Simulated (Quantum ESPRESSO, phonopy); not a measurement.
# Thermal expansion of ZrB₂ at 200 K and 800 K, and its cooling strain, from laws fitted between 300 and 600 K

## Problem

Zirconium diboride is a hard, metallic ceramic in which flat boron sheets alternate with layers of zirconium. It is meant for parts that run very hot, and such parts often crack on cooling, when a joint or a coating keeps them from shrinking. A stress estimate needs the expansion coefficient as a smooth function of temperature, often beyond the rows at hand.

The coefficient of volume expansion $\alpha_V$ has been computed in the quasi-harmonic approximation, in which the phonons are harmonic at each volume but their frequencies change with volume. Rows at 300, 400, 500 and 600 K may be used; those at 200 and 800 K are held back as a test.

| quantity | symbol | value | unit | origin |
| --- | --- | --- | --- | --- |
| upper withheld temperature | $T^*$ | 800 | K | setting of the series |
| α_V at 300 K (from the table) | $\alpha_{300}$ | 14.80 | 10⁻⁶/K | computed [1] |
| α_V at 400 K (from the table) | $\alpha_{400}$ | 17.71 | 10⁻⁶/K | computed [1] |
| α_V at 600 K (from the table) | $\alpha_{600}$ | 20.74 | 10⁻⁶/K | computed [1] |

[1] Computed: Quantum ESPRESSO runs, post-processed by phonopy 4.10.0, DFT PBEsol, scalar-relativistic, plane waves, GBRV ultrasoft pseudopotentials.

1. Fit a two-term law in $1/T^2$ to the four rows and predict $\alpha_V$ at 800 K, with its standard error.
2. Fix the law $a_0+a_1T-a_2/T^2$ by the rows at 300, 400 and 600 K, and predict $\alpha_V$ at 800 K and 200 K.
3. Find the linear strain on cooling from 600 to 300 K.
4. Decide how far each law can be trusted outside the fitted rows.

## Why expansion follows the heat capacity

Grüneisen's relation is

$$\alpha_V=\frac{\gamma C_V}{BV},$$

with $\gamma$ the mean Grüneisen parameter, $B$ the bulk modulus, and $C_V$ and $V$ taken per mole of atoms. Expanding the heat capacity of a harmonic mode at high temperature and averaging over a Debye spectrum gives

$$C_V=3R\left[1-\frac{\theta^2}{20T^2}+\frac{\theta^4}{560T^4}-\dots\right].$$

The first approximation cuts this series after $1/T^2$, which is reasonable above about half the Debye temperature $\theta$. The second holds $\gamma$, $B$ and $V$ constant. Then

$$\alpha_V=\alpha_\infty-\frac{a_2}{T^2},\qquad \alpha_\infty=\frac{3R\gamma}{BV},\qquad a_2=\frac{\alpha_\infty\theta^2}{20}.$$

This is a straight line in $X=10^6\,\mathrm{K^2}/T^2$. In a real crystal $BV$ falls and $\gamma$ drifts as the volume grows. To lowest order this adds a slow rise $a_1T$, which gives the three-term law.

## The straight line in 1/T²

Fitted rows; u = X less its mean, w = α_V less its mean; the sums of the last two columns are S_xx and S_xy (computed: Quantum ESPRESSO runs, post-processed by phonopy 4.10.0, DFT PBEsol, scalar-relativistic, plane waves, GBRV ultrasoft pseudopotentials):

| T (K) | X | α_V (10⁻⁶/K) | u | w | u² | u·w |
| --- | --- | --- | --- | --- | --- | --- |
| 300 | 11.111 | 14.80 | 5.0763 | −3.392 | 25.769 | −17.219 |
| 400 | 6.250 | 17.71 | 0.2153 | −0.482 | 0.046 | −0.104 |
| 500 | 4.000 | 19.52 | −2.0347 | 1.328 | 4.140 | −2.702 |
| 600 | 2.778 | 20.74 | −3.2567 | 2.548 | 10.606 | −8.298 |
| sum | 24.139 | 72.77 |  |  | 40.561 | −28.323 |
| mean | 6.0347 | 18.192 |  |  |  |  |

The slope and intercept are

$$b=\frac{S_{xy}}{S_{xx}}=\frac{-28.323}{40.561}=-0.698\ (10^{-6}\ \mathrm{K^{-1}}),$$

$$\alpha_\infty=\bar Y-b\bar X=18.192+0.698\times6.0347=22.404\ (10^{-6}\ \mathrm{K^{-1}}).$$

Residuals of the line, α_V less (intercept + slope × X) (arithmetic):

| X | α_V | line | residual |
| --- | --- | --- | --- |
| 11.111 | 14.80 | 14.649 | 0.151 |
| 6.250 | 17.71 | 18.041 | −0.331 |
| 4.000 | 19.52 | 19.612 | −0.092 |
| 2.778 | 20.74 | 20.465 | 0.275 |

The scatter, with two degrees of freedom, is

$$s=\sqrt{\frac{0.151^2+0.331^2+0.092^2+0.275^2}{2}}=0.33\ (10^{-6}\ \mathrm{K^{-1}}).$$

At 800 K, $X^*=10^6/800^2=1.562$, so

$$\alpha_2^*=22.404-0.698\times1.562=21.31\ (10^{-6}\ \mathrm{K^{-1}}),$$

$$\sigma_{\rm pred}=0.33\sqrt{1+\frac14+\frac{(1.562-6.0347)^2}{40.561}}=0.44\ (10^{-6}\ \mathrm{K^{-1}}).$$

This error assumes random scatter. The residuals are positive at both ends and negative between, so the points follow a curve that the line cannot follow, and the standard error is only a guide.

## Adding the slow rise with temperature

Write the law as $\alpha_V=a_0+a_1T+c_2X$, with $a_2=-c_2\times10^6\ \mathrm{K^2}$. Differences between rows remove $a_0$. In units of $10^{-6}\ \mathrm{K^{-1}}$, with $T$ in kelvin,

$$17.71-14.80=100\,a_1+c_2(6.25-11.111),$$

$$20.74-17.71=200\,a_1+c_2(2.778-6.25).$$

Twice the first equation less the second removes $a_1$:

$$c_2=\frac{2\times2.910-3.030}{2(6.25-11.111)-(2.778-6.25)}=-0.4464\ (10^{-6}\ \mathrm{K^{-1}}).$$

The other two coefficients follow:

$$a_1=\frac{3.030+0.4464\,(2.778-6.25)}{200}=0.00740\ (10^{-6}\ \mathrm{K^{-2}}),$$

$$a_0=17.71-0.00740\times400+0.4464\times6.25=17.54\ (10^{-6}\ \mathrm{K^{-1}}).$$

The predictions, again in $10^{-6}\ \mathrm{K^{-1}}$, are

$$\alpha_3^*=17.54+0.00740\times800-0.4464\times1.562=22.76,$$

$$\alpha_3(200)=17.54+0.00740\times200-0.4464\times25=7.86.$$

Extrapolation magnifies errors in the rows: raising the 600 K value by 0.01 raises the 800 K prediction by about 0.02.

## Strain on cooling

For a randomly oriented polycrystal the linear strain is a third of the volume strain. Between 300 and 600 K its size is

$$\frac{\Delta l}{l}=\frac{10^{-6}}{3}\left[17.54\times300+\frac{0.00740}{2}(600^2-300^2)-0.4464\times10^6\left(\frac1{300}-\frac1{600}\right)\right]=0.184\ \%.$$

The first two terms in the bracket add to 6261. As a check, a constant coefficient equal to the 300 K value would give about 0.15 %, and one equal to the 600 K value about 0.21 %; the result lies between them.

A free body shrinks by this amount without stress. If it is held by a rigid partner that does not shrink, the same amount appears as tensile strain. Brittle ceramics often break in tension at roughly 0.1 %, so full clamping would be dangerous. If the partner also contracts, only the difference counts.

The integral stays within the fitted rows, so its main doubt is the computed expansion itself. An error of roughly 10 %, common at this level of theory, would shift the strain by about 0.02 percentage points. In a single crystal the strains along the hexagonal axis and across it differ from this average.

## The withheld rows

| step | symbol | value | unit |
| --- | --- | --- | --- |
| slope | $b$ | −0.698 | 10⁻⁶/K |
| intercept α_∞ | $a$ | 22.404 | 10⁻⁶/K |
| scatter about the line | $s$ | 0.33 | 10⁻⁶/K |
| predicted α_V at 800 K, two-term law | $\alpha^*_2$ | 21.31 | 10⁻⁶/K |
| X there | $X^*$ | 1.562 | – |
| standard error of a prediction at the withheld row | $\sigma_{\rm pred}$ | 0.44 | 10⁻⁶/K |
| coefficient of X in the three-term law through 300, 400 and 600 K | $c_2$ | −0.4464 | 10⁻⁶/K |
| coefficient of T | $a_1$ | 0.00740 | 10⁻⁶/K² |
| constant term | $a_0$ | 17.54 | 10⁻⁶/K |
| predicted α_V at 800 K, three-term law | $\alpha^*_3$ | 22.76 | 10⁻⁶/K |
| predicted α_V at 200 K, three-term law | $\alpha_{3}(200)$ | 7.86 | 10⁻⁶/K |
| linear strain between 600 and 300 K | $\Delta l/l$ | 0.184 | % |

| quantity | model | reference value | unit | model less reference |
| --- | --- | --- | --- | --- |
| α_V at 800 K, two-term law | 21.31 | 22.29 (a) | 10⁻⁶/K | −0.98 (−4.4 %) |
| the same, three-term law | 22.76 | 22.29 (a) | 10⁻⁶/K | +0.47 (+2.1 %) |
| α_V at 200 K, three-term law | 7.86 | 10.1 (a) | 10⁻⁶/K | −2.24 (−22 %) |

(a) Full calculation of the withheld temperature, by Quantum ESPRESSO runs, post-processed by phonopy 4.10.0, DFT PBEsol, scalar-relativistic, plane waves, GBRV ultrasoft pseudopotentials.

The references are quasi-harmonic PBEsol results from the same series as the fitted rows, not measurements. The misses therefore measure the form of the laws.

At 800 K the two-term law is too low by more than twice its standard error, and the three-term law is too high by about half as much. Rows further up the series show why.

Further members of the series, neither fitted nor withheld (outside the fitted range) (computed: Quantum ESPRESSO runs, post-processed by phonopy 4.10.0, DFT PBEsol, scalar-relativistic, plane waves, GBRV ultrasoft pseudopotentials):

| T (K) | α_V (10⁻⁶/K) |
| --- | --- |
| 100 | 3.75 |
| 700 | 21.62 |
| 900 | 22.85 |
| 1000 | 23.32 |
| 1100 | 23.75 |
| 1200 | 24.15 |

The two-term law can never exceed its limit of 22.404, yet the computed coefficient has passed it at 900 K and goes on rising. Between 1100 and 1200 K it still gains 0.40, where the line allows only about 0.1, in units of $10^{-6}\ \mathrm{K^{-1}}$. Such a steady gain points to the missing slow rise. The omitted $1/T^4$ term adds to the miss, since it makes a straight line through the fitted rows reach too low a limit.

The three-term law has the opposite fault. Its linear term alone adds 0.74 per 100 K, whereas the computed coefficient rises by only 0.40 between 1100 and 1200 K, in the same units. The fitted $a_1$ is therefore too steep for high temperatures. The likely reason is the omitted $1/T^4$ term: plotted against $X$, it bends the curve in the same sense as a term linear in $T$, so the fit counts part of it as $a_1$. The stiff boron sheets give ZrB₂ a high Debye temperature, which makes this term important in the lower fitted rows.

The same positive term accounts for the sign of the miss at 200 K, where the law falls short by 22 %. At 100 K the law even turns negative, while the computed coefficient is still positive.

## Range of validity

For ZrB₂ the three-term law is sound for interpolation between 300 and 600 K: it meets the 500 K row, which was not used to fix it, to within about 0.1 × 10⁻⁶/K. At 800 K it is good to about 2 %. Higher up its excess grows, and the coefficients should be fitted anew with hotter rows. The two-term law suits only a rough description within the fitted range.

Below 300 K the expansion in $1/T^2$ must give way to the full phonon heat capacity, with each mode weighted by its own Grüneisen parameter. Near absolute zero the lattice part falls as $T^3$, and the conduction electrons add a part linear in $T$. Far above the Debye temperature, anharmonicity at fixed volume becomes important, and quasi-harmonic expansion, which leaves it out, tends to run too high.

Wall times in the study that this comes from, which may hold more runs than are used here (Quantum ESPRESSO's pw.x, PBEsol, ZrB2, 3 atoms, cutoff 40 Ry), all on 8 MPI ranks of Arm Neoverse V1, shared host:

| run | k-mesh | runs | wall time |
| --- | --- | --- | --- |
| cell relaxation | 15×15×10 | 1 | 22 s |
| SCF | 16×16×10 | 6 | 5.4 to 6 s each |
| cell relaxation | 16×16×10 | 5 | 18 to 19 s each |

[Starting structures of one or more of these runs were taken from the Crystallography Open Database.]

[This study's Quantum ESPRESSO runs used version 7.5.]
